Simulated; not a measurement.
**LaBiS2O (P4/nmm): band gap by G0W0 on LDA**

Wanted: the gap of LaBiS2O (P4/nmm) with a many-body correction, and the time that it takes.

Main program and level: unnamed code; LDA, then G0W0 on it, plane waves, PAW.

Report form: the programs' logs are mostly left out.

In doubt: masses and optical values from hybrid runs of this build are listed as unsure (in some of the runs), which bears on the screening that GW takes from such a start.

## 1. The starting structure

Symmetry: P4/nmm, No. 129, tetragonal system. The conventional cell has a = 4.055 Å, b = 4.055 Å, c = 14.173 Å, α = 90.00°, β = 90.00°, γ = 90.00°. La has 4 O at 2.38 Å and 4 S at 3.21 Å nearest. Bi has 5 S at 2.52 to 2.88 Å nearest. Nearest to S lie 4 Bi at 2.88 Å. Nearest to S lie 1 Bi at 2.52 Å and 4 La at 3.21 Å. Nearest to O lie 4 La at 2.38 Å. Farther neighbours and most contacts between anions are not listed.

The cell and positions are those that the Materials Project relaxed with its own functionals (PBE, PBE+U or r2SCAN), kept fixed. At the settings of the band run the largest force is still 0.35 eV/Å. Spin-orbit coupling is left out unless a step names it. The default PAW set here is soft_2. Its files were made with PBE.

## 2. The LDA band structure

Levels along a band path and on the mesh show where this functional puts the band edges.

This step: DFT, LDA, plane waves, PAW.

File input.yaml:

```yaml
crystal:
  lattice:
    - [4.055497, 0.0, 0.0]
    - [0.0, 4.055497, 0.0]
    - [0.0, 0.0, 14.173265]
  atoms:
    - { symbol: La, position: [0.5, 0.0, 0.587742] }
    - { symbol: La, position: [0.0, 0.5, 0.412258] }
    - { symbol: Bi, position: [0.0, 0.5, 0.867775] }
    - { symbol: Bi, position: [0.5, 0.0, 0.132225] }
    - { symbol: S, position: [0.5, 0.0, 0.89002] }
    - { symbol: S, position: [0.0, 0.5, 0.10998] }
    - { symbol: S, position: [0.0, 0.5, 0.690201] }
    - { symbol: S, position: [0.5, 0.0, 0.309799] }
    - { symbol: O, position: [0.0, 0.0, 0.5] }
    - { symbol: O, position: [0.5, 0.5, 0.5] }
kpoints:
  mp_grid: { grid: [6, 6, 2] }
  band_path:
    path:
      - [[0.0, 0.0, 0.0], [0.0, 0.5, 0.0], [0.5, 0.5, 0.0], [0.0, 0.0, 0.0], [0.0, 0.0, 0.5], [0.0, 0.5, 0.5], [0.5, 0.5, 0.5], [0.0, 0.0, 0.5]]
      - [[0.0, 0.5, 0.0], [0.0, 0.5, 0.5]]
      - [[0.5, 0.5, 0.0], [0.5, 0.5, 0.5]]
    npoints: 10
hamiltonian:
  xc: lda
scf:
  occupations: { method: fermi_dirac, width: 0.02 }
  n_extra_bands: 7
output:
  eigenvalues: true
  forces: true
  stress: true
  write_density: true
  write_potential: true
  elf: true
  volumetric_format: npy
```

Run with:

```bash
> dft run input.yaml --threads 3 --pin off --max-ram 92160MiB --backend cuda --events-out ev --progress --plain --runs-dir out --devices 1 --max-vram 13GiB
```

Run time: 6.4 s. Hardware: 1 × NVIDIA H100 80GB HBM3 (shared by 6 runs) with 3 threads of AMD EPYC 7R13 (Zen 3), shared host; peak memory 1.1 GiB; 9.3 s of CPU time.

Numbers from this step:

| Property | Result |
| --- | --- |
| pressure | -4.892 GPa |
| filled bands | 44 |
| gap | 0.8266 eV |
| valence top at | Γ |
| conduction bottom at | X |
| least direct gap | 0.8286 eV |

Over mesh and path the gap is 0.827 eV, from k = Γ to k = (0.000, 0.500, 0.000). The least direct gap found is 0.829 eV, at k = (0.000, 0.500, 0.000). The pressure in this cell is -5 GPa; the cell is kept.

Electronic bands along the path, in eV, zero at the top of the highest nominally filled band:

```csv
point,band 41,band 42,band 43,band 44,band 45,band 46,band 47,band 48
Γ,-0.36,-0.36,0.00,0.00,3.36,3.64,3.68,3.83
halfway,-0.54,-0.50,-0.30,-0.20,2.39,2.87,2.87,3.13
X,-0.66,-0.66,0.00,0.00,0.83,0.83,1.45,1.45
halfway,-0.98,-0.98,-0.69,-0.69,3.05,3.05,3.45,3.45
M,-1.15,-1.15,-0.76,-0.76,3.61,3.61,4.17,4.17
halfway,-0.83,-0.52,-0.44,-0.25,1.62,1.78,3.34,3.60
Γ,-0.36,-0.36,0.00,0.00,3.36,3.64,3.68,3.83
halfway,-0.35,-0.35,-0.01,-0.01,3.37,3.54,3.61,3.82
Z,-0.34,-0.33,-0.01,-0.01,3.37,3.47,3.52,3.82
halfway,-0.53,-0.53,-0.48,-0.20,2.49,2.84,2.84,3.16
R,-0.68,-0.68,-0.01,-0.01,0.83,0.83,1.45,1.45
halfway,-0.92,-0.92,-0.63,-0.63,2.96,2.96,3.48,3.48
A,-1.15,-1.15,-0.85,-0.85,3.58,3.58,4.20,4.20
halfway,-0.70,-0.54,-0.49,-0.43,1.61,1.82,3.42,3.44
Z,-0.34,-0.33,-0.01,-0.01,3.37,3.47,3.52,3.82
jump to X,-0.66,-0.66,0.00,0.00,0.83,0.83,1.45,1.45
halfway,-0.67,-0.67,-0.01,-0.01,0.83,0.83,1.45,1.45
R,-0.68,-0.68,-0.01,-0.01,0.83,0.83,1.45,1.45
jump to M,-1.15,-1.15,-0.76,-0.76,3.61,3.61,4.17,4.17
halfway,-1.15,-1.15,-0.81,-0.81,3.59,3.59,4.18,4.18
A,-1.15,-1.15,-0.85,-0.85,3.58,3.58,4.20,4.20
```

ELF in the ac plane at fractional y = 0.000, with atoms of La and Bi and S and O within 0.2 Å of it. It is the smooth field of the valence electrons, not physical close to the nuclei.

Values, 24 rows by 14 columns, each cell a mean:
```
0.02 0.04 0.14 0.32 0.56 0.68 0.77 0.78 0.74 0.66 0.47 0.27 0.08 0.03
0.05 0.10 0.35 0.63 0.82 0.85 0.78 0.75 0.82 0.85 0.76 0.57 0.22 0.08
0.07 0.14 0.43 0.70 0.82 0.69 0.19 0.06 0.38 0.75 0.80 0.64 0.29 0.11
0.06 0.11 0.34 0.61 0.81 0.85 0.79 0.75 0.82 0.84 0.75 0.54 0.22 0.09
0.03 0.05 0.12 0.27 0.53 0.69 0.78 0.80 0.76 0.65 0.43 0.22 0.08 0.04
0.02 0.02 0.03 0.04 0.08 0.15 0.24 0.26 0.21 0.13 0.06 0.03 0.03 0.02
0.04 0.04 0.03 0.02 0.02 0.02 0.02 0.02 0.02 0.02 0.02 0.03 0.04 0.04
0.06 0.05 0.04 0.05 0.15 0.30 0.42 0.45 0.38 0.26 0.10 0.04 0.04 0.05
0.04 0.03 0.08 0.32 0.70 0.81 0.77 0.74 0.80 0.79 0.57 0.23 0.04 0.04
0.18 0.12 0.15 0.52 0.82 0.70 0.20 0.08 0.38 0.76 0.77 0.40 0.10 0.14
0.72 0.63 0.36 0.32 0.69 0.77 0.58 0.51 0.67 0.78 0.55 0.29 0.48 0.67
0.51 0.71 0.76 0.47 0.24 0.41 0.62 0.67 0.55 0.35 0.26 0.57 0.79 0.65
0.66 0.76 0.77 0.59 0.19 0.06 0.05 0.06 0.05 0.07 0.33 0.65 0.79 0.74
0.57 0.52 0.36 0.20 0.09 0.08 0.11 0.12 0.10 0.08 0.12 0.24 0.43 0.54
0.08 0.07 0.11 0.23 0.45 0.58 0.65 0.66 0.63 0.55 0.36 0.20 0.09 0.08
0.05 0.14 0.48 0.73 0.86 0.84 0.65 0.56 0.74 0.85 0.83 0.69 0.32 0.10
0.07 0.22 0.64 0.81 0.87 0.75 0.20 0.05 0.41 0.80 0.86 0.79 0.48 0.16
0.04 0.13 0.43 0.64 0.76 0.78 0.70 0.66 0.74 0.78 0.72 0.60 0.30 0.10
0.03 0.05 0.15 0.27 0.40 0.47 0.51 0.52 0.50 0.46 0.35 0.24 0.10 0.04
0.04 0.06 0.15 0.26 0.36 0.38 0.32 0.30 0.35 0.38 0.33 0.23 0.11 0.05
0.07 0.10 0.23 0.35 0.44 0.28 0.13 0.24 0.13 0.33 0.44 0.33 0.16 0.08
0.06 0.09 0.21 0.35 0.45 0.41 0.26 0.23 0.32 0.44 0.42 0.31 0.14 0.08
0.03 0.04 0.10 0.21 0.36 0.44 0.48 0.49 0.47 0.42 0.31 0.18 0.07 0.04
0.01 0.02 0.03 0.06 0.11 0.16 0.20 0.21 0.19 0.15 0.09 0.05 0.02 0.02
```
Columns run along a (4.1 Å), rows up along c (14.2 Å). Atoms in or near the plane, at fractional coordinates: La at (0.50, 0.59), Bi at (0.50, 0.13), S at (0.50, 0.89), S at (0.50, 0.31), O at (0.00, 0.50).

Electrostatic potential energy in the ac plane at fractional y = 0.000, with atoms of La and Bi and S and O within 0.2 Å of it. With pseudopotentials it is smooth inside the atoms' cores, unlike the true potential.

Ten even steps from '0' (-45 eV) to '9' (13 eV), each cell a mean:
```
99999999999999
99998533468999
99986234237999
99998643468999
99999999999999
99999999999999
99999999999999
99998888889999
99986422347899
99873146215799
78874222126888
12798766678951
24899999999963
99999999999999
99999988999999
99998533468999
99996334238999
99998644579999
99999877889999
99986311247899
99873000005799
99985100026899
99998776788999
99999999999999
```
Columns run along a (4.1 Å; values clipped at the 3rd and 97th percentile), rows up along c (14.2 Å). Atoms in or near the plane, at fractional coordinates: La at (0.50, 0.59), Bi at (0.50, 0.13), S at (0.50, 0.89), S at (0.50, 0.31), O at (0.00, 0.50).

## 3. The quasiparticle correction

G0W0 replaces the xc potential by a self-energy built once from the orbitals of the start. Levels are corrected in the window of bands that the input names, at points of the mesh.

This step: G0W0 on LDA, plane waves, PAW.

input.yaml, the sections that differ from step 2:

```yaml
kpoints:
  mp_grid: { grid: [4, 4, 2] }
scf:
  occupations: { method: fixed }
gw:
  n_empty_bands: 1071
  ecut_chi: 160.0
  qp_bands: [v3, c3]
  qp_kpoints: band_edges
  screening: { model: contour_deformation }
# crystal, hamiltonian: as in step 2
# output: removed
```

Run time: 1.9 min. Hardware: 1 × NVIDIA H100 80GB HBM3 (shared by 6 runs) with 3 threads; peak memory 4.4 GiB; 3.5 min of CPU time.

Numbers from this step:

| Item | Value |
| --- | --- |
| bands summed | 1115 |
| RPA ε∞ on this mesh (eigenvalues) | 7.617, 29.94, 29.94 |
| plane waves in the screening matrix | 1069 |
| q-points in the mesh | 32 |
| G0W0 gap over the corrected points | 1.228 eV |
| k of the valence top | 0, -0.5, 0 |
| k of the conduction bottom | 0, -0.5, 0 |
| starting gap on the mesh | 0.8216 eV |
| Z at the valence top | 0.7205 |
| Z at the conduction bottom | 0.7427 |
| least direct G0W0 gap over the corrected points | 1.228 eV |

Over 8 of 12 irreducible mesh points the G0W0 gap is 1.228 eV, direct, at k = (0.000, -0.500, 0.000). The LDA gap of this run on the mesh is 0.822 eV. The two states that bound the G0W0 gap lie that far apart at the start, so the correction of the gap is 1.228 − 0.822 = +0.406 eV. The start of this run differs from the step before in mesh (6×6×2 and 4×4×2).

Labels follow the order of the start: v1 is the top filled band, c1 the lowest empty one; levels that stay degenerate share a row, the window can cut a multiplet, doubted levels are not marked in this list, bands outside the window were not corrected, and the list may be a part of the corrected levels. The levels before and after the correction (eV, zero at the valence-band top of each column):

```
           conduction bottom  valence top
Kohn-Sham               0.82         0.00
     G0W0               1.23         0.00
```

|  | level | occupation | energy (eV) |
| --- | --- | --- | --- |
| Kohn-Sham | (0 -0.5 0) v3 | 2 | -0.666 |
| Kohn-Sham | (0 -0.5 0) v2-v1 | 2 | 0.000 |
| Kohn-Sham | (0 -0.5 0) c1-c2 | 0 | 0.822 |
| Kohn-Sham | (0 -0.5 0) c3 | 0 | 1.438 |
| G0W0 | (0 -0.5 0) v3 | 2 | -0.795 |
| G0W0 | (0 -0.5 0) v2-v1 | 2 | 0.000 |
| G0W0 | (0 -0.5 0) c1-c2 | 0 | 1.228 |
| G0W0 | (0 -0.5 0) c3 | 0 | 1.917 |

The parts of the quasiparticle energy for the two states that bound the G0W0 gap, in eV on the run's own scale (QP = start + Σx + Σc − Vxc, with Σc at the quasiparticle energy):

```csv
edge,k,band,start,Σx,Σc,Vxc,Z,QP
valence top,"(0.000, -0.500, 0.000)",43,7.417,−17.087,0.816,−16.044,0.721,7.190
conduction bottom,"(0.000, -0.500, 0.000)",45,8.239,−10.388,−3.273,−13.840,0.743,8.418
```

## 4. Spin-orbit coupling in LDA

This run has two-component orbitals with spin-orbit coupling.

This step: DFT, LDA with spin-orbit coupling, plane waves, PAW.

input.yaml, the sections that differ from step 3:

```yaml
kpoints:
  mp_grid: { grid: [6, 6, 2] }
  band_path:
    path:
      - [0.0, 0.0, 0.0]
      - [0.0, 0.5, 0.0]
      - [0.5, 0.5, 0.0]
      - [0.0, 0.0, 0.5]
      - [0.0, 0.5, 0.5]
      - [0.5, 0.5, 0.5]
    npoints: 1
scf:
  occupations: { method: fermi_dirac, width: 0.02 }
  n_extra_bands: 14
magnetization:
  noncollinear: true
  spin_orbit: true
output:
  eigenvalues: true
  forces: true
  stress: true
# crystal, hamiltonian: as in step 3
# gw: removed
```

Wall time 13 s (1 × NVIDIA H100 80GB HBM3 (shared by 6 runs) with 3 threads); peak memory 1.2 GiB; 23 s of CPU time.

This step gave:

```yaml
pressure: -4.708 GPa
gap: 0.4799 eV
valence_top_at: X
conduction_bottom_at: X
least_direct_gap: 0.4799 eV
```

Over mesh and listed points the gap is 0.480 eV, direct, at k = (0.000, 0.500, 0.000). The pressure in this cell is -5 GPa; the cell is kept. LDA+SOC against LDA: 0.480 − 0.827 = −0.347 eV. Mesh, set of files and cutoff are the same, but the valence top lies at another k point, so this need not be the shift of one pair of states. The spin-orbit run sees mesh and listed points alone, so its gap is an upper bound: the coupling can move an edge off these points, and the change over the zone, its sign included where it is small, is not known.

## 5. Side by side

Each gap is the least one over the points named; times are wall times on shared hosts, not benchmarks. A G0W0 time includes the run's own self-consistent start. Runs with listed points see these and the mesh alone, so an edge that moves elsewhere is missed. Rows marked * are further runs, not shown as steps, whose inputs differ from the G0W0 step on the same start in the columns given; solver thresholds can differ too. Symmetry makes (0.000, 0.500, 0.000) and (0.000, -0.500, 0.000) one point.

```
    level   mesh       files, cutoff     bands summed, screening                           points  gap (eV)             valence top       conduction bottom  least direct gap (eV)     time
      LDA  6×6×2  soft_2 PAW, 420 eV                           -                    mesh and path     0.827                       Γ   (0.000, 0.500, 0.000)                  0.829    6.4 s
  LDA+SOC  6×6×2  soft_2 PAW, 420 eV                           -           mesh and listed points     0.480   (0.000, 0.500, 0.000)   (0.000, 0.500, 0.000)                  0.480     13 s
G0W0@LDA*  4×4×2  soft_2 PAW, 420 eV                  220, 48 eV  8 of 12 irreducible mesh points     1.031  (0.000, -0.500, 0.000)  (0.000, -0.500, 0.000)                  1.031     19 s
G0W0@LDA*  4×4×2  soft_2 PAW, 420 eV                  541, 96 eV  8 of 12 irreducible mesh points     1.133  (0.000, -0.500, 0.000)  (0.000, -0.500, 0.000)                  1.133     41 s
 G0W0@LDA  4×4×2  soft_2 PAW, 420 eV                1115, 160 eV  8 of 12 irreducible mesh points     1.228  (0.000, -0.500, 0.000)  (0.000, -0.500, 0.000)                  1.228  1.9 min
G0W0@LDA*  4×4×2  soft_2 PAW, 420 eV  1115, 160 eV, plasmon pole  8 of 12 irreducible mesh points     1.211  (0.000, -0.500, 0.000)  (0.000, -0.500, 0.000)                  1.211  2.3 min
```

## 6. What came out

| Item | Value |
| --- | --- |
| LDA gap over mesh and path | 0.827 eV, from k = Γ to k = (0.000, 0.500, 0.000) |
| G0W0@LDA gap over 8 of 12 irreducible mesh points | 1.228 eV, direct, at k = (0.000, -0.500, 0.000) |
| LDA+SOC gap over mesh and listed points | 0.480 eV |
| GW settings | 4×4×2 mesh, 1071 empty bands, screening to 160 eV |
| known limits | finite bands, screening cutoff and k mesh; no spin-orbit coupling in G0W0; large ε∞ on the G0W0 mesh |

**Reading.** Over 8 of 12 irreducible mesh points the G0W0 gap is 1.228 eV, direct, at k = (0.000, -0.500, 0.000). The LDA gap of this run on the mesh is 0.822 eV. The two states that bound the G0W0 gap lie that far apart at the start, so the correction of the gap is 1.228 − 0.822 = +0.406 eV. The valence state moves by 7.190 − 7.417 = −0.227 eV and the conduction state by 8.418 − 8.239 = +0.179 eV, on the run's own scale; with 220 bands the edge states move by +0.441 and +0.650 eV, so the split between the edges depends on the bands and cutoff. Both edges that LDA shows over mesh and path lie at k points where levels were corrected. G0W0 has the valence top at another k point than that. Levels at other points were not corrected, so a lower G0W0 gap elsewhere in the zone is not ruled out. From 220 bands and 48 eV to 1115 bands and 160 eV the gap moves by 1.228 − 1.031 = +0.197 eV (rung by rung 1.031, 1.133, 1.228 eV); bands and screening cutoff rise together, so their parts are not told apart. A line in one over the bands through the two highest rungs gives 1.228 + (1.228 − 1.133) × 541 / (1115 − 541) = 1.318 eV, and through the pair below 1.133 + (1.133 − 1.031) × 220 / (541 − 220) = 1.203 eV. The two differ by 0.115 eV, not under the 0.030 eV asked, so the law does not hold well over these rungs and the limit is not known. With the plasmon pole model in place of the contour deformation model and all else as in the G0W0@LDA row with 1115 bands, the gap differs by 1.211 − 1.228 = −0.017 eV. G0W0 on other starts in this series, not shown as steps and not all at these settings: 1.487 eV on HSE06 (4×4×2, soft_2 PAW, 1115 bands, 160 eV) and 1.666 eV on PBE0 (4×4×2, soft_2 PAW, 1115 bands, 160 eV). LDA+SOC against LDA: 0.480 − 0.827 = −0.347 eV. Mesh, set of files and cutoff are the same, but the valence top lies at another k point, so this need not be the shift of one pair of states. The spin-orbit run sees mesh and listed points alone, so its gap is an upper bound: the coupling can move an edge off these points, and the change over the zone, its sign included where it is small, is not known. What spin-orbit coupling does to the G0W0 levels was not computed, so no sum with the G0W0 gap is formed. The G0W0 runs are scalar-relativistic. The cell holds La; where the f levels lie against the gap was not analysed here. The largest eigenvalue of the RPA ε∞ is large: 30 in G0W0@LDA (4×4×2, 1115 bands), 31 in G0W0@LDA (4×4×2, 220 bands), 30 in G0W0@LDA (4×4×2, 541 bands) and 30 in G0W0@LDA (4×4×2, 1115 bands). A perturbation-theory run of this series on LDA, not shown as a step (6×6×2 (response on 576 points) mesh, soft_2 PAW), gives 7.6 and 17.4 (stated error 0.2), so a mesh with so large a value overstates the long-range screening, which bears on the G0W0 gap by an amount not known here. No pair of G0W0 runs that differ in the mesh alone is shown (4×4×2 is a supercell whose nearest images lie 16 Å apart), so the error from the mesh is not known here. G0W0@LDA runs of this series with other atomic data on the same mesh, not shown as steps, give 1.203 eV (hard PAW, 930 eV, 1639 bands, screening to 208 eV); where bands and cutoffs differ too, the part of the files is not isolated.

[Paths, hosts, dates, memory and timing lines, banners, echoed tables and standing remarks are left out of the program output.]

[Logs are printed without paths, hosts, clocks, repeated set-up lines and the standing remarks that a program may print on its own settings, such as how far it seeks lower states.]

[Runs of the session that timed out or met a known fault of the program may be left out.]

[Cells called generated may have been cut or substituted from an entry of the Crystallography Open Database or the Materials Project.]

[Hosts, paths, dates, database ids (printed as entryN), source tags and the programs' standing remarks are cut or masked in the printed files.]

[Where an RPA ε∞ is given, it is that of the G0W0 mesh and is not shown converged in it. Names of k-points follow the symmetry that the program found, which can be lower than the space group named. Band edges on a path are those of the sampled points; other points can move an edge, and change direct to indirect where valleys lie close.]

[Hybrid gaps are those of their k-mesh and are not shown converged in it.]
